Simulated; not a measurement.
# The ZnS/ZnSe superlattice along [001]: levels across the interface, part 4 of 4

Wanted: how the levels line up in the ZnS/ZnSe superlattice along [001].

DFT, LDA, plane-wave PAW, scalar-relativistic; PAW set soft_1.

So far. Step 3 (Layer-resolved bands, DOS and potential): The largest force component on a free atom is 0.001 eV/Å, so the atoms are at rest for these settings too.

### 5. An end member: ZnSe

System of this step: ZnSe. It takes space group I-4m2 (No. 119, tetragonal). The conventional cell has a = 3.821 Å, b = 3.821 Å, c = 5.958 Å, α = 90.00°, β = 90.00°, γ = 90.00°. Nearest to Zn lie 4 Se at 2.42 Å. Se has 4 Zn at 2.42 Å nearest. Farther neighbours and most contacts between anions are not listed.

The pure end member fixes one end of the scale.

Input file input.yaml:

```yaml
crystal:
  lattice:
    - [3.8212050455, 0.0, 0.0]
    - [0.0, 3.8212050455, 0.0]
    - [0.0, 0.0, 5.95756]
  atoms:
    - { symbol: Zn, position: [0.0, 0.0, 0.0] }
    - { symbol: Se, position: [0.5, 0.0, 0.25] }
    - { symbol: Zn, position: [0.5, 0.5, 0.5] }
    - { symbol: Se, position: [0.0, 0.5, 0.75] }
kpoints:
  mp_grid: { grid: [8, 8, 6] }
scf:
  occupations: { method: fermi_dirac, width: 0.02 }
  n_extra_bands: 8
hamiltonian:
  xc: lda
  pseudopotentials: { kind: paw, paw: { folder: soft_1 }, xc_functional: pbe }
output:
  forces: true
  stress: true
  write_potential: true
  volumetric_format: []
  dos:
    projected: true
    de: 0.05
    e_range: [-30, 12]
    nscf_kmesh: { grid: [12, 12, 8] }
```

Started as:

```
dft run input.yaml --threads 4 --pin off --max-ram 11264MiB --backend cpu --events-out ev --progress --plain --runs-dir out
```

Numbers of over 12 decimals in the logs are rounded to 6 here.

Output:

```text
[...]
Crystal: 4 atoms, lattice volume = 86.990 Å³
Basis set: ecut = 420 eV, 1715 PW (Γ)
Bands: 36, of which v1, the nominal top of the filled ones, is band 28 counted from 1 (27 counted from 0)
Symmetry: 16 space group operations
[...]
k-points: 60 of 384 (time reversal used)
[...]
SCF iter   1: F=—  HF=-17262.336479 eV  |F-HF|=—  |Δ(HF+E_count)|=         —  Δρ=5.95e-2  dr2=1.96e0  ethr=3.10e-3  ⟨swp⟩=6.2  Hψ=9444  notcnv=0
[...]
SCF iter   9: F=-17261.645081 eV  HF=-17261.645081 eV  |F-HF|=1.93e-9  |Δ(HF+E_count)|=   2.59e-7  Δρ=2.75e-6  dr2=3.98e-9  ethr=1.79e-10  ⟨swp⟩=13.9  Hψ=16345  notcnv=0
SCF 1 converged in 9 iterations: F = -17261.645081 eV  dr2 = 3.98e-9
[...]
SCF converged after 9 iterations
Free energy (F): -17261.645081 eV
[...]
Internal energy: -17261.645081 eV  (E = F + TS)
E sigma→0 (E₀):  -17261.645081 eV
Fermi energy:    7.502615 eV
[...]
--- Stress (GPa, compression-positive) ---
        0.743564       0.000000       0.000000
        0.000000       0.743564      -0.000000
        0.000000      -0.000000      -3.798222
  P = ⅓ Tr σ = -0.7704 GPa (-7.704 kbar)
--- Band table (eV; the first three rows and the last of 60) ---
  k-point 0: bands = [... 24 lower, 4.8687, 6.5241, 6.9804, 6.9804, 8.0033, 9.9166, 10.7930, 12.5913, ... 4 higher]
  k-point 1: bands = [... 24 lower, 4.9793, 5.7479, 6.7807, 6.7807, 8.8147, 10.0244, 10.8737, 12.2964, ... 4 higher]
  k-point 2: bands = [... 24 lower, 5.2938, 5.2938, 6.3063, 6.3063, 9.9910, 10.3321, 11.0498, 11.6388, ... 4 higher]
  k-point 59: bands = [... 24 lower, 3.8033, 3.8033, 4.0060, 4.0060, 11.7626, 11.7626, 11.9035, 11.9035, ... 4 higher]
```

Wall time 15 s (4 threads of Arm Neoverse V1, shared host); peak memory 0.51 GiB.

Numbers from this step:

| Item | Value |
| --- | --- |
| free energy | -17261.6451 eV |
| Fermi energy | 7.503 eV |
| pressure | -0.7704 GPa |
| gap on the k-mesh | 1.023 eV |
| share of occupied states in no projected shell | 0.0109 of the occupied states in the window |

This run's widths, added to any smearing of the DOS itself: Gaussian 0.6 eV, Lorentzian 0.2 eV plus 0.08 an eV of depth. The intensity by binding energy, zero at the valence-band maximum; values in % of the maximum within 13 eV:

```
binding energy (eV)  21.2 eV  60 eV  1486.7 eV  2984.3 eV  5414.7 eV
                 -1     2.68  0.395      0.761       1.30       1.93
                  0     13.8  0.769       2.65       5.26       8.10
                  1     74.9   2.39       12.7       26.8       41.9
                  2     99.4   3.31       17.2       36.3       57.3
                  3     71.5   3.46       13.6       28.2       44.8
                  4     31.8   4.23       9.19       17.1       27.3
                  5     49.5   9.47       17.0       29.2       45.0
                  6     46.0   42.5       44.0       46.5       45.2
                  7     78.0   81.7       82.0       82.3       72.4
                  8     12.6   12.3       12.7       13.5       13.3
                  9     4.18   3.80       4.26       5.32       6.83
                 10     2.16   1.91       2.64       4.37       7.51
                 11     1.35   1.32       2.89       6.73       14.2
                 12        -   1.66       7.22       21.0       48.5
                 13        -   2.39       13.6       41.4       96.8
                 14        -   1.00       4.90       14.6       33.8
                 15        -  0.484       1.71       4.74       10.7
```

From the valence-band maximum. Table of planar mean, electrostatic potential by z:

z (Å), planar mean, electrostatic potential (eV) and a bar from the least value:
```
     0.00      -5.71 
     0.15      -5.36 ##
     0.30      -4.42 #######
     0.45      -3.22 ##############
     0.60      -2.21 ###################
     0.74      -1.60 ######################
     0.89      -1.26 ########################
     1.04      -1.02 #########################
     1.19      -0.72 ###########################
     1.34      -0.35 #############################
     1.64      -0.35 #############################
     1.79      -0.72 ###########################
     1.94      -1.02 #########################
     2.09      -1.26 ########################
     2.23      -1.60 ######################
     2.38      -2.21 ###################
     2.53      -3.22 ##############
     2.68      -4.42 #######
     2.83      -5.36 ##
     2.98      -5.71 
     3.13      -5.36 ##
     3.28      -4.42 #######
     3.43      -3.22 ##############
     3.57      -2.21 ###################
     3.72      -1.60 ######################
     3.87      -1.26 ########################
     4.02      -1.02 #########################
     4.17      -0.72 ###########################
     4.47      -0.19 ##############################
     4.62      -0.35 #############################
     4.77      -0.72 ###########################
     4.92      -1.02 #########################
     5.06      -1.26 ########################
     5.21      -1.60 ######################
     5.36      -2.21 ###################
     5.51      -3.22 ##############
     5.66      -4.42 #######
     5.81      -5.36 ##
```

Recipe: projected DOS times atomic cross section and asymmetry factor (unpolarised light, 60° from the beam), occupied states only, Fermi edge at 20 K, a Lorentzian width of 0.2 eV growing by 0.08 eV per eV of binding energy, and a resolution of 0.6 eV. Curves are cut 10 eV under the photon energy, above any shell that the free atom's threshold puts out of reach, or at the lower edge of the window: 11.2 eV at 21.2 eV, 15.2 eV at 60 eV, 15.2 eV at 1486.7 eV, 15.2 eV at 2984.3 eV and 15.2 eV at 5414.7 eV. Matrix elements of the solid and inelastic losses aren't modelled, nor non-dipole terms, which matter above 3 keV.

How the area divides among the shells (%):

```
shell  21.2 eV  60 eV  1486.7 eV  2984.3 eV  5414.7 eV
Zn 4s      0.1    0.3        1.9        3.7        5.7
Zn 3d     24.8   95.4       63.9       38.8       20.0
Se 4s      0.0    1.9       12.5       25.9       41.1
Se 4p     74.9    2.3       21.6       31.4       33.1
```

### 6. Outcome

In words: No offset is given: the bulk runs kept a spacing along [001] that differs by 4.7 % from that of the relaxed layers, so they aren't the layers' strain state. A full set of core levels wasn't obtained in this session. At 21.2 eV the valence spectrum has its highest listed peaks within 10.8 eV at 2.1 eV (Se 4p), 5.1 eV (Se 4p) and 6.7 eV (Zn 3d). At 1486.7 eV the valence spectrum has its highest listed peak within 13 eV at 6.6 eV (Zn 3d). The shell named is the one with most of the intensity, cross sections included, not always the one with most states there. In the main run, from 1486.7 eV towards hard X-rays the Se 4s share grows by 22 points, as its cross section falls more slowly with photon energy than those of the shells it gains on. Semilocal functionals put filled localised shells such as Zn 3d too near the top of the filled states.

[Logs are printed without paths, hosts, clocks, repeated set-up lines and the standing remarks that a program may print on its own settings, such as how far it seeks lower states.]

[Hosts, paths, dates, database ids (printed as entryN), source tags and the programs' standing remarks are cut or masked in the printed files.]

[Maps of the electrostatic potential energy from the program leave out the sawtooth potential of an applied field or a dipole correction, so their vacuum need not be flat; work functions include it.]
